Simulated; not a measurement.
## The hydrogen on a lattice site H_N in GaN (P6_3mc) at charge +1

Wanted: the geometry of H_N at charge +1 in GaN (P6_3mc), and the states that it brings. We take a cell of 72 host atoms with 1 N taken out and 1 H put in.

Main program and level: unnamed code; plane-wave PAW DFT, r2SCAN and HSE06; relaxation and single points of a defect supercell at fixed charge in a uniform background.

Most raw output is cut from this account.

### 1. The structure

The cell holds 72 atoms: 36 Ga, 35 N and 1 H. Its edges and angles: a = 9.550 Å, b = 9.550 Å, c = 10.368 Å, α = 90.0°, β = 90.0°, γ = 120.0°. It derives from GaN (space group P6_3mc). Nearest the centre at fractional (0.556, 0.444, 0.438): H35 at 0.00 Å, Ga26 at 1.95 Å, Ga58 at 1.95 Å, Ga34 at 1.95 Å, Ga33 at 1.95 Å, N28 at 3.18 Å, N32 at 3.18 Å, N60 at 3.18 Å. The cell carries charge +1.

As a file:

The host's dielectric constants go in as inputs: (5.83, 5.83, 6.02) for the electrons alone, (10.10, 10.10, 11.19) with the ions, computed on the host (DFPT, PBEsol).

The cell's shortest repeat is 9.5 Å.

The total moment is held at 1 μB.

### 2. Geometry, r2SCAN

Random displacements of about 0.05 Å break the site symmetry at the start, so that the relaxation can reach a distorted minimum if there is one. Forces are taken at one point at (¼, ¼, ¼). The cell holds 1 electron fewer than the neutral one, with a uniform background that keeps it neutral on the whole. The electron count is odd, so at least one spin is unpaired; this run locks the moment at 1 μB.

The input, qp1_M1.relax/input.yaml:

```yaml
crystal:
  lattice:
    - [3.18327261, 0.0, 0.0]
    - [-1.5916363, 2.75679494, 0.0]
    - [0.0, 0.0, 5.18383173]
  atoms:
    - { symbol: Ga, position: [0.666667, 0.333333, 0.499106] }
    - { symbol: Ga, position: [0.333333, 0.666667, 0.999106] }
    - { symbol: "N", position: [0.666667, 0.333333, 0.875894] }
    - { symbol: "N", position: [0.333333, 0.666667, 0.375894] }
  supercell: [3, 3, 2]
  defects: [{ substitution: { at: 34, symbol: H } }]
total_charge: 1
basis:
  ecutwfc: 500
  xc_grid: 2
hamiltonian:
  xc: r2scan
  pseudopotentials: { kind: paw, paw: { folder: soft_1 } }
kpoints:
  mp_grid: { grid: [1, 1, 1], shift: [0.25, 0.25, 0.25] }
magnetization:
  spin_polarized: true
  initial_magnetization: 1
  spin_locking: { lock_magnetization: hard }
scf:
  occupations: { method: fixed }
  max_iter: 60
output:
  forces: true
  charged_corrections:
    epsilon: [5.83, 5.83, 6.02]
    static_epsilon: [10.1, 10.1, 11.19]
    defect_position: [0.555556, 0.444444, 0.437947]
relax:
  f_tol: 0.02
  max_steps: 60
  random_displacement: { amplitude: 0.05, seed: 1448 }
checkpoint:
  write: "../qp1_M1.relax.run"
  compress: false
  write_wavefunctions: true
  write_every: 100000
```

Launch:

```sh
$ dft run input.yaml --threads 32 --pin off --max-ram 84787MiB --backend cuda --events-out ev --progress --plain --runs-dir out --max-vram 78GiB
```

Run time: 15 s. Hardware: 1 × NVIDIA GB200 with 32 threads of Arm Neoverse V2, shared host; peak memory 2.4 GiB.

Step by step:

```csv
step,energy less that of the first step (eV),largest force component (eV/Å)
1,0.0000,2.0288
2,-1.7116,1.0610
3,-2.1914,0.4209
4,-2.3237,0.5019
5,-2.4094,0.2600
6,-2.4371,0.2194
7,-2.4562,0.1816
8,-2.4666,0.0815
9,-2.4565,0.1300
10,-2.4641,0.1469
11,-2.4691,0.0182
```

Relaxation steps 9, 10 were tried and not accepted.

The atoms that moved most (Å, from the sites as typed, ahead of the random displacement, the mean shift of all atoms taken out):

| atom | dx | dy | dz | length |
| --- | --- | --- | --- | --- |
| H35 | -0.114 | -0.520 | -0.373 | 0.650 |
| Ga33 | -0.009 | -0.082 | -0.158 | 0.179 |
| Ga34 | -0.015 | 0.118 | 0.077 | 0.142 |
| Ga58 | -0.003 | 0.114 | 0.081 | 0.140 |
| Ga26 | -0.013 | -0.125 | -0.023 | 0.128 |
| N28 | 0.001 | -0.073 | -0.051 | 0.089 |
| N11 | 0.057 | 0.030 | 0.021 | 0.068 |
| N59 | -0.052 | 0.035 | 0.021 | 0.066 |

The largest force component ends at 0.0182 eV/Å, within the tolerance of 0.02 eV/Å. The energy fell by 2.47 eV, counted from the randomly displaced start.

Neighbours of H35 at the end:

```
atom  distance (Å)
Ga26         1.752
Ga33         1.796
Ga34         2.417
Ga58         2.551
 N28         2.664
  N3         2.732
 N27         2.840
 N36         3.004
```

### 3. Levels and charges at this geometry

Defect states can disperse in a cell of this size, so the energy is taken again at a 2×2×2 shifted mesh, on the relaxed structure. This run also reports how far each state near the gap is spread, and the spin density at the nuclei.

The sampling is now a 2×2×2 shifted mesh.

The input, qp1_M1.semi/input.yaml:

```yaml
crystal:
  checkpoint: "../qp1_M1.relax.run"
  host: checkpoint
total_charge: 1
basis:
  ecutwfc: 500
  xc_grid: 2
hamiltonian:
  xc: r2scan
  pseudopotentials: { kind: paw, paw: { folder: soft_1 } }
kpoints:
  mp_grid: { grid: [2, 2, 2], shift: [0.5, 0.5, 0.5] }
magnetization:
  spin_polarized: true
  initial_magnetization: 1
  spin_locking: { lock_magnetization: hard }
scf:
  occupations: { method: fixed }
  max_iter: 60
output:
  forces: true
  charged_corrections:
    epsilon: [5.83, 5.83, 6.02]
    static_epsilon: [10.1, 10.1, 11.19]
    defect_position: [0.555556, 0.444444, 0.437947]
  eigenvalues: true
  eigenstates: { localisation: true }
  efg: {}
checkpoint:
  read: "../qp1_M1.relax.run"
  write: "../qp1_M1.semi.run"
  compress: false
  write_wavefunctions: false
  write_every: 100000
```

It took 8.7 s on 1 × NVIDIA GB200 with 32 threads; peak memory 2.3 GiB; 2.1 min of CPU time.

Under r2SCAN at a 2×2×2 shifted mesh the largest force component on this structure is 0.14 eV/Å, so it isn't at rest in these settings.

From eigenstates.tsv, first k-point; energies on the run's zero. The participation number counts the atoms that a state is spread over, of 72; bands count from 0.

```
spin  band  energy (eV)  occupation  participation  largest share on  share
down   315        8.652        1.00           38.7               N39   0.06
down   316        8.729        1.00           41.2               N47   0.05
down   317        8.758        1.00           41.0               N31   0.05
down   318        8.812        1.00           38.0               N12   0.05
down   319        8.995        1.00           42.7               N51   0.04
down   320        9.053        1.00           41.0               N23   0.04
down   321       11.928        0.00           10.1              Ga58   0.21
down   322       12.651        0.00           12.1               H35   0.18
down   323       12.994        0.00           14.0              Ga34   0.17
down   324       13.462        0.00           65.5              Ga58   0.04
down   325       14.195        0.00           63.1               N39   0.03
  up   316        8.713        1.00           41.3               N47   0.05
  up   317        8.747        1.00           40.1               N31   0.05
  up   318        8.802        1.00           37.8               N12   0.05
  up   319        8.983        1.00           42.3               N51   0.04
  up   320        9.043        1.00           40.4               N23   0.05
  up   321       10.839        1.00            9.3              Ga58   0.22
  up   322       12.544        0.00           14.6               H35   0.16
  up   323       12.692        0.00           14.3               H35   0.14
  up   324       13.402        0.00           68.6              Ga58   0.02
  up   325       14.174        0.00           62.8               N39   0.03
  up   326       14.211        0.00           63.9              Ga34   0.03
```

Under r2SCAN at the first k-point of a 2×2×2 shifted mesh, the highest filled state is spin up, spread over 9 of 72 atoms, and the lowest empty one, 1.09 eV above it, is spin down, spread over 10 of 72 atoms.

The largest moments in the atoms' spheres: H35 0.06, N64 0.05, N67 0.05, Ga58 0.04, N40 0.04, N43 0.04 μB.

Contact couplings A = (2/3) μ0 ge μB gN μN ρs / (2S h), for each element's most abundant magnetic isotope:

```
atom  isotope  distance from the centre (Å)  contact spin density (e/Å³)  A (MHz)
Ga58     69Ga                          2.03                         6.75   1076.4
Ga34     69Ga                          2.04                         4.46    710.3
 H35       1H                          0.65                        0.201    133.1
Ga33     69Ga                          2.11                        0.764    121.8
Ga26     69Ga                          2.06                        0.637    101.5
Ga18     69Ga                          4.90                        0.466     74.3
Ga42     69Ga                          4.89                        0.372     59.3
Ga10     69Ga                          4.91                        0.273     43.5
 N64      14N                          3.24                        0.483     23.1
Ga13     69Ga                          4.55                        0.141     22.4
```

### 4. Geometry, HSE06

A change of functional changes the forces, most of all where a carrier localises, so the structure is relaxed again under HSE06.

The sampling is now one point at (¼, ¼, ¼).

The input, qp1_M1.hrelax/input.yaml:

```yaml
crystal:
  checkpoint: "../qp1_M1.relax.run"
  host: checkpoint
total_charge: 1
basis:
  ecutwfc: 420
  xc_grid: 2
hamiltonian:
  xc: hse06
  pseudopotentials: { kind: paw, paw: { folder: soft_1 } }
kpoints:
  mp_grid: { grid: [1, 1, 1], shift: [0.25, 0.25, 0.25] }
magnetization:
  spin_polarized: true
  initial_magnetization: 1
  spin_locking: { lock_magnetization: hard }
scf:
  occupations: { method: fixed }
  max_iter: 60
output:
  forces: true
  charged_corrections:
    epsilon: [5.83, 5.83, 6.02]
    static_epsilon: [10.1, 10.1, 11.19]
    defect_position: [0.555556, 0.444444, 0.437947]
relax:
  f_tol: 0.03
  max_steps: 40
  escape_saddle: false
checkpoint:
  write: "../qp1_M1.hrelax.run"
  compress: false
  write_wavefunctions: true
  write_every: 100000
```

The job ended after 29 s (1 × NVIDIA GB200 with 32 threads; peak memory 2.8 GiB).

The steps of the relaxation:

| step | energy less that of the first step (eV) | largest force component (eV/Å) |
| --- | --- | --- |
| 1 | 0.0000 | 0.1539 |
| 2 | -0.0023 | 0.0292 |
| 3 | -0.0023 | 0.0291 |

The atoms that moved most (Å):

| atom | dx | dy | dz | length |
| --- | --- | --- | --- | --- |
| Ga34 | -0.010 | 0.005 | 0.004 | 0.012 |
| Ga58 | 0.009 | 0.005 | 0.003 | 0.011 |
| Ga33 | 0.000 | 0.000 | -0.010 | 0.010 |
| Ga26 | 0.000 | -0.007 | 0.002 | 0.007 |

The largest force component ends at 0.0291 eV/Å, within the tolerance of 0.03 eV/Å. The energy fell by 0.00 eV.

Neighbours of H35 at the end:

```csv
atom,distance (Å)
Ga26,1.761
Ga33,1.806
Ga34,2.426
Ga58,2.560
N28,2.667
N3,2.735
N27,2.843
N36,3.004
```

### 5. Single point

This run also reports how far each state near the gap is spread, and the spin density at the nuclei.

The input, qp1_M1.hyb/input.yaml:

```yaml
crystal:
  checkpoint: "../qp1_M1.hrelax.run"
  host: checkpoint
total_charge: 1
basis:
  ecutwfc: 420
  xc_grid: 2
hamiltonian:
  xc: hse06
  pseudopotentials: { kind: paw, paw: { folder: soft_1 } }
kpoints:
  mp_grid: { grid: [1, 1, 1], shift: [0.25, 0.25, 0.25] }
magnetization:
  spin_polarized: true
  initial_magnetization: 1
  spin_locking: { lock_magnetization: hard }
scf:
  occupations: { method: fixed }
  max_iter: 60
output:
  forces: true
  charged_corrections:
    epsilon: [5.83, 5.83, 6.02]
    static_epsilon: [10.1, 10.1, 11.19]
    defect_position: [0.555556, 0.444444, 0.437947]
  eigenvalues: true
  eigenstates: { localisation: true }
  efg: {}
checkpoint:
  read: "../qp1_M1.hrelax.run"
  write: "../qp1_M1.hyb.run"
  compress: false
  write_wavefunctions: false
  write_every: 100000
```

Elapsed: 17 s, on 1 × NVIDIA GB200 with 32 threads; peak memory 2.9 GiB; 3 min of CPU time.

Under HSE06 at one point at (¼, ¼, ¼), the highest filled state is spin up, spread over 9 of 72 atoms, and the lowest empty one, 1.58 eV above it, is spin down, spread over 10 of 72 atoms.

The largest moments in the atoms' spheres: N64 0.05, H35 0.05, Ga58 0.05, N43 0.04, N67 0.04, N40 0.04 μB.

Isotropic hyperfine couplings from the contact spin densities (Fermi contact term with core polarisation, no dipolar part), the largest:

```
atom  isotope  distance from the centre (Å)  contact spin density (e/Å³)  A (MHz)
Ga58     69Ga                          2.04                         7.17   1142.9
Ga34     69Ga                          2.06                         3.56    567.9
Ga26     69Ga                          2.06                         1.13    180.5
Ga18     69Ga                          4.90                        0.869    138.5
 H35       1H                          0.65                        0.152    100.4
```

From the caveats of place-levels on the HSE06 run of this state at one point at (¼, ¼, ¼), each cut to its opening words:

- charge +1 (1 μB): how wide its charge is, is not read beside other atoms or cores, and a band state would take no correction
- charge +1 (1 μB): its displacements don't fall off away from the defect: farther atoms stand 0.016 Å off the host's places
- charge +1 (1 μB): flagged: gap may close across zone
- charge +1 (1 μB): flagged: stability check not made

### 6. What came out

```yaml
charge: +1
total_moment: 1.00 μB, locked in the input
energy_gained_in_the_first_finished_relaxation_of_this_state_as_set_up: 2.47 eV, from the randomly displaced start
largest_displacement_from_the_ideal_sites_hse06: 0.66 Å, counted against the far atoms
neighbours_of_h35_hse06: Ga 1.76, Ga 1.81, Ga 2.43, Ga 2.56, N 2.67, N 2.73 Å
move_of_h35_off_its_site: 0.65 Å
highest_filled_state_at_the_first_k_point_r2scan_2x2x2_shifted_mesh: spin up, spread over 9 of 72 atoms
lowest_empty_state_at_the_first_k_point_r2scan_2x2x2_shifted_mesh: 1.09 eV above it, spin down, spread over 10 of 72 atoms
largest_moment_in_an_atom_s_sphere_r2scan_2x2x2_shifted_mesh: 0.06 μB on H35, 0.6 Å from the centre; 1 other comes within a tenth of that
largest_contact_hyperfine_coupling_r2scan_2x2x2_shifted_mesh: 1076 MHz (69Ga, Ga58)
highest_filled_state_at_the_first_k_point_hse06_one_point_at: spin up, spread over 9 of 72 atoms
lowest_empty_state_at_the_first_k_point_hse06_one_point_at: 1.58 eV above it, spin down, spread over 10 of 72 atoms
largest_moment_in_an_atom_s_sphere_hse06_one_point_at: 0.05 μB on N64, 3.2 Å from the centre; 2 others come within a tenth of that
largest_contact_hyperfine_coupling_hse06_one_point_at: 1143 MHz (69Ga, Ga58)
```

What this shows: At charge +1 the cell relaxes by 2.47 eV from its start (a figure that depends in part on that start) in its first finished relaxation; after the last one (HSE06) atoms stand up to 0.66 Å from the ideal sites; at the first k-point (r2SCAN, 2×2×2 shifted mesh) the highest filled state is spread over 9 of 72 atoms and the lowest empty one lies 1.09 eV above it. place-levels (HSE06) holds charge +1 at 1 μB, and puts (+2/+1) at 2.42 eV (no change of the lowest state) and (+1/0) at 2.00 eV (no change of the lowest state) above the valence top, with a gap of 3.20 eV. The energy fell by 2.469 eV from the randomly displaced start; against the sites as typed, H35 ends farthest off, by 0.65 Å, once the mean shift is taken out. H35 ends 0.65 Å from where it was put, so the defect's name tells the start alone. Under r2SCAN at a 2×2×2 shifted mesh the largest force component on this structure is 0.14 eV/Å, so it isn't at rest in these settings. Under HSE06, from the first step to the last the energy fell by 0.002 eV, and the largest move was 0.012 Å (Ga34). Limits (HSE06 results): one k-point off the zone centre stands for the whole zone.

[Logs are printed without paths, hosts, clocks, repeated set-up lines and the standing remarks that a program may print on its own settings, such as how far it seeks lower states.]

[Hosts, paths, dates, database ids (printed as entryN), source tags and the programs' standing remarks are cut or masked in the printed files.]

[A defect's name tells the site on which it was built; relaxed atoms can leave that site.]

[For some hosts the program warned that the k-mesh of the response run may be too coarse for force constants and the static dielectric constant; such warnings are not shown here.]
